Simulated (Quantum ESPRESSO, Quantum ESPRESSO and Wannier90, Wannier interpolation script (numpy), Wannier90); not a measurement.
## Turning the moments of AlFe

The moments of AlFe are set along different axes. Does the Hall vector follow them, and does its size change?

Method: PBE, plane waves, spinors with spin–orbit coupling; Wannier interpolation, in Quantum ESPRESSO and Wannier90.

Report form: the programs' logs are mostly left out.

### 1. Set-up

Symmetry: Pm-3m, No. 221, cubic system. Conventional cell: a = 2.910 Å, b = 2.910 Å, c = 2.910 Å, α = 90.00°, β = 90.00°, γ = 90.00°. Nearest to Al lie 8 Fe at 2.52 Å. Nearest to Fe lie 8 Al at 2.52 Å. Farther neighbours are not listed.

The cell is taken from the Crystallography Open Database. 

### 2. Self-consistent run, Quantum ESPRESSO

Anomalous and spin Hall currents need spin–orbit coupling here, so the states are spinors from the start. The run fixes the density and the energy scale for the windows of the Wannier step. With the coupling on, the direction of the moments lowers the symmetry and decides which components may be finite.

Starting order: parallel moments, majority spin along (0.00, 0.00, 1.00).

File scf.in:

```
&control
  calculation = 'scf', prefix = 'w', outdir = './tmp', pseudo_dir = './pseudo'
/
&system
  ibrav = 0, nat = 2, ntyp = 2
  ecutwfc = 77
  occupations = 'smearing', smearing = 'fd', degauss = 0.003675
  nbnd = 37
  noncolin = .true., lspinorb = .true.
  starting_magnetization(2) = 0.262, angle1(2) = 0.0000, angle2(2) = 0.0000
/
&electrons
  conv_thr = 1e-09, mixing_beta = 0.4, mixing_mode = 'plain', electron_maxstep = 100
/
CELL_PARAMETERS angstrom
 2.91000000 0.00000000 0.00000000
 0.00000000 2.91000000 0.00000000
 0.00000000 0.00000000 2.91000000
ATOMIC_SPECIES
 Al 1.0 Al.upf
 Fe 1.0 Fe.upf
ATOMIC_POSITIONS crystal
 Al 0.00000000 0.00000000 0.00000000
 Fe 0.50000000 0.50000000 0.50000000
K_POINTS automatic
 7 7 7 0 0 0
```

Started as:

```console
OMP_NUM_THREADS=1 mpirun -n 4 pw.x -nk 4 -in scf.in > scf.out
```

Run time: 46 s. Hardware: 4 MPI ranks of Arm Neoverse V2, shared host; 3 min of CPU time.

Read from the output:

```
Fermi energy           : 13.60 eV
magnetization          : 0, 0, 0.82 μB
absolute magnetization : 0.99 μB
```

The largest moment ends at 0.89 μB, far under the largest typed one.

### 3. Non-self-consistent run

This interface needs every point of a uniform mesh, without symmetry, and many empty states for the outer window.

File nscf.in:

```
&control
  calculation = 'nscf', prefix = 'w', outdir = './tmp', pseudo_dir = './pseudo', verbosity = 'low'
/
&system
  ibrav = 0, nat = 2, ntyp = 2
  ecutwfc = 77
  occupations = 'smearing', smearing = 'fd', degauss = 0.003675
  nbnd = 62
  noncolin = .true., lspinorb = .true.
  starting_magnetization(2) = 0.262, angle1(2) = 0.0000, angle2(2) = 0.0000
  nosym = .true., noinv = .true.
/
&electrons
  conv_thr = 1e-09, mixing_beta = 0.4, mixing_mode = 'plain', electron_maxstep = 100, diago_full_acc = .true.
/
CELL_PARAMETERS angstrom
 2.91000000 0.00000000 0.00000000
 0.00000000 2.91000000 0.00000000
 0.00000000 0.00000000 2.91000000
ATOMIC_SPECIES
 Al 1.0 Al.upf
 Fe 1.0 Fe.upf
ATOMIC_POSITIONS crystal
 Al 0.00000000 0.00000000 0.00000000
 Fe 0.50000000 0.50000000 0.50000000
K_POINTS crystal
125
 0.0000000000 0.0000000000 0.0000000000 0.00800000
 0.0000000000 0.0000000000 0.2000000000 0.00800000
 0.0000000000 0.0000000000 0.4000000000 0.00800000
 ... (the rest of the uniform mesh)
```

Started as:

```console
OMP_NUM_THREADS=1 mpirun -n 4 pw.x -nk 4 -in nscf.in > nscf.out
```

It took 72 s on 4 MPI ranks.

### 4. The interface to Wannier90

Overlaps between neighbouring points give spreads and the position operator; the spin matrices serve the spin current.

File pw2wan.in:

```
&inputpp
  outdir = './tmp', prefix = 'w', seedname = 'w'
  write_mmn = .true., write_amn = .true., write_spn = .true., spn_formatted = .true.
/
```

Started as:

```console
OMP_NUM_THREADS=1 mpirun -n 4 pw2wannier90.x -in pw2wan.in > pw2wannier90.out
```

The job ended after 20 s (4 MPI ranks; 79 s of CPU time).

### 5. Wannier90

The subspace is chosen for smoothness across the zone with the frozen states kept; with no localisation steps the functions are the projections of the trial orbitals on that subspace.

File w.win:

```
num_wann = 26
num_bands = 54
exclude_bands = 1-8
dis_win_max = 52.07
dis_froz_max = 16.6
dis_num_iter = 100
dis_conv_tol = 1e-7
dis_mix_ratio = 0.8
num_iter = 0
conv_tol = 1e-6
conv_window = 4
num_print_cycles = 50
guiding_centres = true
spinors = true
spn_formatted = true
write_u_matrices = true
begin projections
f=0.000000,0.000000,0.000000:s;p
f=0.500000,0.500000,0.500000:s;p;d
end projections
begin unit_cell_cart
ang
 2.91000000 0.00000000 0.00000000
 0.00000000 2.91000000 0.00000000
 0.00000000 0.00000000 2.91000000
end unit_cell_cart
begin atoms_frac
Al 0.00000000 0.00000000 0.00000000
Fe 0.50000000 0.50000000 0.50000000
end atoms_frac
mp_grid = 5 5 5
begin kpoints
 0.0000000000 0.0000000000 0.0000000000
 0.0000000000 0.0000000000 0.2000000000
 0.0000000000 0.0000000000 0.4000000000
 ... (the rest of the uniform mesh)
end kpoints
```

Started as:

```console
OMP_NUM_THREADS=1 mpirun -n 4 wannier90.x w > wannier90.out
```

This step gave:

```
gauge-invariant spread : 18.46 Å²
diagonal spread        : 3.73e-6 Å²
off-diagonal spread    : 13.64 Å²
total spread           : 32.10 Å²
```

### 6. Interpolation on dense meshes

The Berry curvature peaks sharply where spin–orbit coupling splits states near the Fermi energy, so the sum is repeated on finer meshes, and a temperature smooths the occupation step.

A script takes Wannier90's subspace and gauge as they are, with no iterations of its own, and reads the exact spin matrices. Pairs of states closer than 0.02 eV are damped in the spin and orbital sums (the key broadening serves the optics alone). Meshes are rounded to multiples of the Wannier mesh, and the results are averaged over the point group, which imposes its zeros and equalities. The key l_leaves_out drops the listed p shells from the orbital operator. Vectors are given as (σ_yz, σ_zx, σ_xy). The axis is that of the majority spin, which the programs print as a positive magnetization (up less down electrons); the magnetic moment of electrons points against their spin, so papers that count along it give the other sign.

File berry.in:

```
seed = w
model = wannier90
reduce_mesh = true
fermi_energy = 13.59580
temperature = 200
threads = 4
electrons = 11
moments = -0.000 -0.000 -0.045  -0.000 -0.000 0.892
meshes = 35 35 35  70 70 70  110 110 110
outer_window = 3.03 52.07
frozen_window = 3.03 16.6
l_leaves_out = 4  # p shells of the metals
broadening = 0.05
plane = -0.0 -0.5 -0.5  0 1 0  0 0 1
plane_points = 61
node_window = 0.2
node_mesh = 14
```

Started as:

```console
python berry.py berry.in
```

Run time: 84 s. Hardware: 4 threads; peak memory 0.4 GiB.

The model could not be held against a path, so its sums are not taken as properties.

Read from the output:

| Quantity | Value |
| --- | --- |
| least singular value of the projections | 0.3341 |

### 7. The state with spin–orbit coupling, Quantum ESPRESSO

The moments are set along another axis, and the chain is run anew.

Starting order: parallel moments, majority spin along (0.58, 0.58, 0.58).

Edit scf.in of step 2 so:

```diff
@@ -9,3 +9,3 @@
   noncolin = .true., lspinorb = .true.
-  starting_magnetization(2) = 0.262, angle1(2) = 0.0000, angle2(2) = 0.0000
+  starting_magnetization(2) = 0.262, angle1(2) = 54.7356, angle2(2) = 45.0000
 /
```

Started as:

```console
OMP_NUM_THREADS=1 mpirun -n 4 pw.x -nk 4 -in scf.in > scf.out
```

Wall time 44 s (4 MPI ranks); 2.9 min of CPU time.

Read from the output:

| Quantity | Value |
| --- | --- |
| Fermi energy | 13.60 eV |
| magnetization | 0.47, 0.47, 0.47 μB |
| absolute magnetization | 0.99 μB |

The largest moment ends at 0.89 μB, far under the largest typed one.

### 8. Wannier90

Wannier90 is run for this member, with no localisation steps.

w.win is that of step 5.

Started as:

```console
OMP_NUM_THREADS=1 mpirun -n 4 wannier90.x w > wannier90.out
```

Numbers from this step:

```
gauge-invariant spread : 18.46 Å²
diagonal spread        : 4.51e-6 Å²
off-diagonal spread    : 13.64 Å²
total spread           : 32.10 Å²
```

### 9. Interpolation on dense meshes

The same sums are made on Wannier90's model.

Edit berry.in of step 6 so:

```diff
@@ -3,3 +3,3 @@
 reduce_mesh = true
-fermi_energy = 13.59580
+fermi_energy = 13.59572
 temperature = 200
@@ -7,3 +7,3 @@
 electrons = 11
-moments = -0.000 -0.000 -0.045  -0.000 -0.000 0.892
+moments = -0.026 -0.026 -0.026  0.515 0.515 0.515
 meshes = 35 35 35  70 70 70  110 110 110
```

Started as:

```console
python berry.py berry.in
```

Wall time 93 s (4 threads); peak memory 0.4 GiB.

The model could not be held against a path, so its sums are not taken as properties.

Read from the output:

```yaml
least_singular_value_of_the_projections: 0.3341
```

### 10. Summary of results

| Item | Value |
| --- | --- |
| comparison | none obtained |

**Reading.** Fewer than two runs gave values that stand (spin along (0.00, 0.00, 1.00): the model could not be checked on a path and spin along (0.58, 0.58, 0.58): the model could not be checked on a path), so the series gives no comparison.

[Logs and program files are shortened in this print: banners, set-up blocks, solver, clock and traceback lines can be left out without a mark of their own.]

[Logs are printed without paths, hosts, clocks, repeated set-up lines and the standing remarks that a program may print on its own settings, such as how far it seeks lower states.]

[Hosts, paths, dates, database ids (printed as entryN), source tags and the programs' standing remarks are cut or masked in the printed files.]

[Where a cell is said to come from a database of computed structures, the database is the Materials Project.]

[Lattice constants of own cells that a recipe calls measured were typed without a cited source.]

[This study's Quantum ESPRESSO runs used version 7.5.]
